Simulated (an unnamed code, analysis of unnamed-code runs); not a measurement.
# Preparing SrClF (P4/nmm) as a host crystal

Aim: the runs on the perfect crystal SrClF (P4/nmm) that a defect calculation needs first.

Main program and level: unnamed code; plane-wave PAW DFT, LDA; single point of the host's primitive cell on a dense mesh, in the first sound run; inputs show where later runs differ.

## Step 1: Set-up

The structure is tetragonal, space group P4/nmm (No. 129). Conventional cell: a = 4.018 Å, b = 4.018 Å, c = 6.798 Å, α = 90.00°, β = 90.00°, γ = 90.00°. Nearest to Sr lie 4 F at 2.43 Å and 6 Cl at 3.00 to 3.79 Å. Nearest to Cl lie 6 Sr at 3.00 to 3.79 Å. F has 4 Sr at 2.43 Å nearest. Farther neighbours and most contacts between anions are not listed.

## Step 2: Primitive cell on a dense mesh

A dense mesh gives the host's converged energy, against which the supercell's sampling is tested.

Contents of dense/input.yaml:

```yaml
crystal:
  lattice:
    - [4.0181288922, 0.0, 0.0]
    - [0.0, 4.0181288922, 0.0]
    - [0.0, 0.0, 6.7982137838]
  atoms:
    - { symbol: Sr, position: [0.0, 0.5, 0.7980587534] }
    - { symbol: Sr, position: [0.5, 0.0, 0.2019412466] }
    - { symbol: Cl, position: [0.5, 0.0, 0.643895258] }
    - { symbol: Cl, position: [0.0, 0.5, 0.356104742] }
    - { symbol: F, position: [0.5, 0.5, 0.0] }
    - { symbol: F, position: [0.0, 0.0, 0.0] }
basis:
  ecutwfc: 420
  xc_grid: 2
hamiltonian:
  xc: lda
kpoints:
  mp_grid: { grid: [7, 7, 4] }
scf:
  occupations: { method: fermi_dirac, width: 0.01 }
  max_iter: 80
```

The run is started by

```sh
dft run input.yaml --threads 4 --pin off --max-ram 15073MiB --backend cpu --events-out ev --progress --plain --runs-dir out
```

Numbers of over 12 decimals in the logs are rounded to 6 here.

The program printed:

```text
Engine: dft, aarch64-unknown-linux-gnu
Pseudopotentials: kind: paw
Pseudopotential: Sr, paw, valence charge 10, recommended cutoff 420 eV (normal), Sr.paw
Pseudopotential: Cl, paw, valence charge 7, recommended cutoff 420 eV (normal), Cl.paw
Pseudopotential: F, paw, valence charge 7, recommended cutoff 420 eV (normal), F.paw
Functional definition: SPW92
  exchange = slater_x
  correlation = pw_c
Crystal: 6 atoms, lattice volume = 109.760 Å³
Basis set: ecut = 420 eV, 2143 PW (Γ), exchange–correlation on 54×54×96 points (8 copies of the dense FFT grid, shifted against one another)
Bands: 30, of which v1, the nominal top of the filled ones, is band 24 counted from 1 (23 counted from 0)
Symmetry: 16 space group operations
Space group: P4/nmm (ITA 129), of the structure as read, at distance tolerance 4.8e-5 Å
k-points: 30 of 196
Non-local potential: Sr, projectors of the file, l = 0: 3, l = 1: 2, l = 2: 2
Non-local potential: Cl, projectors of the file, l = 0: 2, l = 1: 2, l = 2: 2
Non-local potential: F, projectors of the file, l = 0: 2, l = 1: 2, l = 2: 1
PAW form: soft (Blöchl's): semilocal exchange-correlation on the pseudo side does not see the compensation charge
PAW frozen core: Sr, regenerated for the run's functional, and the local potential with it (the file was generated under x = pbe(κ = 0.804, μ = 0.219515), c = pbe(β = 0.066725))
PAW frozen core: Cl, regenerated for the run's functional, and the local potential with it (the file was generated under x = pbe(κ = 0.804, μ = 0.219515), c = pbe(β = 0.066725))
PAW frozen core: F, regenerated for the run's functional, and the local potential with it (the file was generated under x = pbe(κ = 0.804, μ = 0.219515), c = pbe(β = 0.066725))
PAW one-centre angular grid: Sr, 110 points (default); XC on 64 Gauss nodes
PAW one-centre angular grid: Cl, 110 points (default); XC on 64 Gauss nodes
PAW one-centre angular grid: F, 110 points (default); XC on 64 Gauss nodes
Initial density: superposition of atomic densities (neutral atoms: chi_scale 0, normalization atom), corrected by the library's trained network
Initial wavefunctions: pseudopotential atomic-orbital guess
Functional: x = slater, c = lda
SCF iter   1: F=—  HF=-10578.861037 eV  |F-HF|=—  |Δ(HF+E_count)|=         —  Δρ=1.31e-2  dr2=1.42e-1  ethr=1.77e-3  ⟨swp⟩=9.6  Hψ=5480  notcnv=0
preconditioner: auto → Resta (q_TF=auto, 2.377 Å⁻¹)  ε∞=3.3  [insulator: Δε(μ)=5.391 eV  Ē_g=15.559 eV  σ=0.010 eV  W_gap=1.00  n_scr=20 (ndim 8)  ℏωp=23.5 eV  f_vac=0.000  D(μ)=0.00/eV (n_scr^D=0)  ε∞_Penn≈3.3]
SCF iter   2: F=—  HF=-10578.823208 eV  |F-HF|=—  |Δ(HF+E_count)|=   3.78e-2  Δρ=4.47e-3  dr2=1.21e-2  ethr=2.95e-4  ⟨swp⟩=2.5  Hψ=1962  notcnv=0  defer=40
SCF iter   3: F=—  HF=-10578.820515 eV  |F-HF|=—  |Δ(HF+E_count)|=   2.69e-3  Δρ=1.99e-3  dr2=3.09e-3  ethr=2.52e-5  ⟨swp⟩=3.0  Hψ=1443  notcnv=0  defer=13
automatic band count: iteration 3 solves 29 bands in place of 30: the levels show a gap, and the empty bands left out lie too high to hold charge; the band table lists the bands solved (type scf.n_extra_bands for more)
SCF iter   4: F=—  HF=-10578.819807 eV  |F-HF|=—  |Δ(HF+E_count)|=   7.08e-4  Δρ=3.50e-4  dr2=7.36e-5  ethr=6.43e-6  ⟨swp⟩=3.0  Hψ=1457  notcnv=0  defer=13
SCF iter   5: F=—  HF=-10578.819814 eV  |F-HF|=—  |Δ(HF+E_count)|=   6.14e-6  Δρ=5.51e-5  dr2=2.02e-6  ethr=1.53e-7  ⟨swp⟩=2.9  Hψ=1675  notcnv=0  defer=13
SCF iter   6: F=—  HF=-10578.819815 eV  |F-HF|=—  |Δ(HF+E_count)|=   1.02e-6  Δρ=1.54e-5  dr2=2.28e-7  ethr=4.21e-9  ⟨swp⟩=2.0  Hψ=1524  notcnv=0  defer=13
SCF iter   7: F=-10578.819815 eV  HF=-10578.819815 eV  |F-HF|=1.24e-10  |Δ(HF+E_count)|=   6.04e-8  Δρ=2.33e-6  dr2=5.50e-9  ethr=2.29e-10  ⟨swp⟩=3.0  Hψ=2042  notcnv=0
SCF 1 converged in 7 iterations: F = -10578.819815 eV  dr2 = 5.50e-9
  greatest PAW one-centre occupation: 0.987 electrons in one spin orbital (limit 2), on the Sr atom at site 1 (counted from 0), in its partial waves of l = 0
SCF converged after 7 iterations
Free energy (F): -10578.819815 eV
Harris-Foulkes:  -10578.819815 eV  (|F-HF|=1.24e-10)
Internal energy: -10578.819815 eV  (E = F + TS)
E sigma→0 (E₀):  -10578.819815 eV
Fermi energy:    7.907204 eV
--- Per-component energies (eV) ---
  E_band       = -217.681684
  E_kinetic    = 1230.202537
  E_local      = -2982.673659  (includes V_loc(G=0)·N_el)
  E_nonlocal   = 624.554828
  E_hartree    = 951.078765
  E_xc         = -715.343043
  E_vxc        = -774.167653  (∫ρ·V_xc dr)
  E_paw        = -6820.108711  (= ΣΔE_a)
  E_vpaw       = -217.758176  (= ΣTr[D̂ρ^β])
  E_aug_tail   = 0.004270  (compensation charges beyond the density's cutoff)
  E_ewald      = -2867.730559
  E_core_change = 1.195758  (= ΣΔE_core)
  E_smearing   = -0.000000  (= −TS)
  E_closure    = -0.000000  (closes the sum)
  Σ components = -10578.819815   (vs F -10578.819815, Δ=0.00e0)
```

Run time: 1.5 s. Hardware: 4 threads of Arm Neoverse V1, shared host; peak memory 0.4 GiB; 5.5 s of CPU time.

## Step 3: Self-consistent run

This step: plane-wave PAW DFT, LDA; single point of the defect-free supercell, a test of its k-points (unnamed code).

System of this step: SrClF (P4/nmm). The cell holds 108 atoms: 36 Sr, 36 Cl and 36 F. Its edges and angles: a = 12.054 Å, b = 12.054 Å, c = 13.596 Å, α = 90.0°, β = 90.0°, γ = 90.0°.

Contents of pristine.sampling/input.yaml:

```yaml
crystal:
  lattice:
    - [12.0543866765, 0.0, 0.0]
    - [0.0, 12.0543866765, 0.0]
    - [0.0, 0.0, 13.5964275676]
  atoms:
    - { symbol: Sr, position: [0.0, 0.1666666667, 0.3990293767] }
    - { symbol: Sr, position: [0.1666666667, 0.0, 0.1009706233] }
    - { symbol: Cl, position: [0.1666666667, 0.0, 0.321947629] }
    - { symbol: Cl, position: [0.0, 0.1666666667, 0.178052371] }
    - { symbol: F, position: [0.1666666667, 0.1666666667, 0.0] }
    - { symbol: F, position: [0.0, 0.0, 0.0] }
    - { symbol: Sr, position: [0.0, 0.1666666667, 0.8990293767] }
    - { symbol: Sr, position: [0.1666666667, 0.0, 0.6009706233] }
    - { symbol: Cl, position: [0.1666666667, 0.0, 0.821947629] }
    - { symbol: Cl, position: [0.0, 0.1666666667, 0.678052371] }
    - { symbol: F, position: [0.1666666667, 0.1666666667, 0.5] }
    - { symbol: F, position: [0.0, 0.0, 0.5] }
    - { symbol: Sr, position: [0.0, 0.5, 0.3990293767] }
    - { symbol: Sr, position: [0.1666666667, 0.3333333333, 0.1009706233] }
    - { symbol: Cl, position: [0.1666666667, 0.3333333333, 0.321947629] }
    - { symbol: Cl, position: [0.0, 0.5, 0.178052371] }
    - { symbol: F, position: [0.1666666667, 0.5, 0.0] }
    - { symbol: F, position: [0.0, 0.3333333333, 0.0] }
    - { symbol: Sr, position: [0.0, 0.5, 0.8990293767] }
    - { symbol: Sr, position: [0.1666666667, 0.3333333333, 0.6009706233] }
    - { symbol: Cl, position: [0.1666666667, 0.3333333333, 0.821947629] }
    - { symbol: Cl, position: [0.0, 0.5, 0.678052371] }
    - { symbol: F, position: [0.1666666667, 0.5, 0.5] }
    - { symbol: F, position: [0.0, 0.3333333333, 0.5] }
    - { symbol: Sr, position: [0.0, 0.8333333333, 0.3990293767] }
    - { symbol: Sr, position: [0.1666666667, 0.6666666667, 0.1009706233] }
    - { symbol: Cl, position: [0.1666666667, 0.6666666667, 0.321947629] }
    - { symbol: Cl, position: [0.0, 0.8333333333, 0.178052371] }
    - { symbol: F, position: [0.1666666667, 0.8333333333, 0.0] }
    - { symbol: F, position: [0.0, 0.6666666667, 0.0] }
[... 72 atom lines left out ...]
    - { symbol: Sr, position: [0.6666666667, 0.8333333333, 0.8990293767] }
    - { symbol: Sr, position: [0.8333333333, 0.6666666667, 0.6009706233] }
    - { symbol: Cl, position: [0.8333333333, 0.6666666667, 0.821947629] }
    - { symbol: Cl, position: [0.6666666667, 0.8333333333, 0.678052371] }
    - { symbol: F, position: [0.8333333333, 0.8333333333, 0.5] }
    - { symbol: F, position: [0.6666666667, 0.6666666667, 0.5] }
basis:
  ecutwfc: 420
  xc_grid: 2
hamiltonian:
  xc: lda
kpoints:
  mp_grid: { grid: [1, 1, 1] }
scf:
  occupations: { method: fermi_dirac, width: 0.01 }
  max_iter: 80
```

The program printed:

```text
[...]
Crystal: 108 atoms, lattice volume = 1975.673 Å³
Basis set: ecut = 420 eV, 38661 PW (Γ), exchange–correlation on 162×162×192 points (8 copies of the dense FFT grid, shifted against one another)
Bands: 540, of which v1, the nominal top of the filled ones, is band 432 counted from 1 (431 counted from 0)
Symmetry: 288 space group operations
[...]
k-points: 1
[...]
SCF iter   1: F=—  HF=-190419.394507 eV  |F-HF|=—  |Δ(HF+E_count)|=         —  Δρ=1.35e-2  dr2=2.71e0  ethr=1.77e-3  ⟨swp⟩=8.0  Hψ=2861  notcnv=0  defer=45
[...]
SCF iter   7: F=-190418.635545 eV  HF=-190418.635545 eV  |F-HF|=2.63e-8  |Δ(HF+E_count)|=   6.54e-7  Δρ=2.82e-6  dr2=1.35e-7  ethr=1.16e-10  ⟨swp⟩=3.0  Hψ=1368  notcnv=0
SCF 1 converged in 7 iterations: F = -190418.635545 eV  dr2 = 1.35e-7
[...]
SCF converged after 7 iterations
Free energy (F): -190418.635545 eV
[...]
Internal energy: -190418.635545 eV  (E = F + TS)
E sigma→0 (E₀):  -190418.635545 eV
Fermi energy:    7.908869 eV
[...]
```

Elapsed: 23 s, on 4 threads; peak memory 2.6 GiB; 89 s of CPU time.

Numbers from this step:

* energy over dense mesh: 0.001121 eV/atom

(Continued in part 2 of 3.)

[Logs are printed without paths, hosts, clocks, repeated set-up lines and the standing remarks that a program may print on its own settings, such as how far it seeks lower states.]

[Hosts, paths, dates, database ids (printed as entryN), source tags and the programs' standing remarks are cut or masked in the printed files.]

[Runs of the host that timed out are not shown.]

[For some hosts the program warned that the k-mesh of the response run may be too coarse for force constants and the static dielectric constant; such warnings are not always shown.]
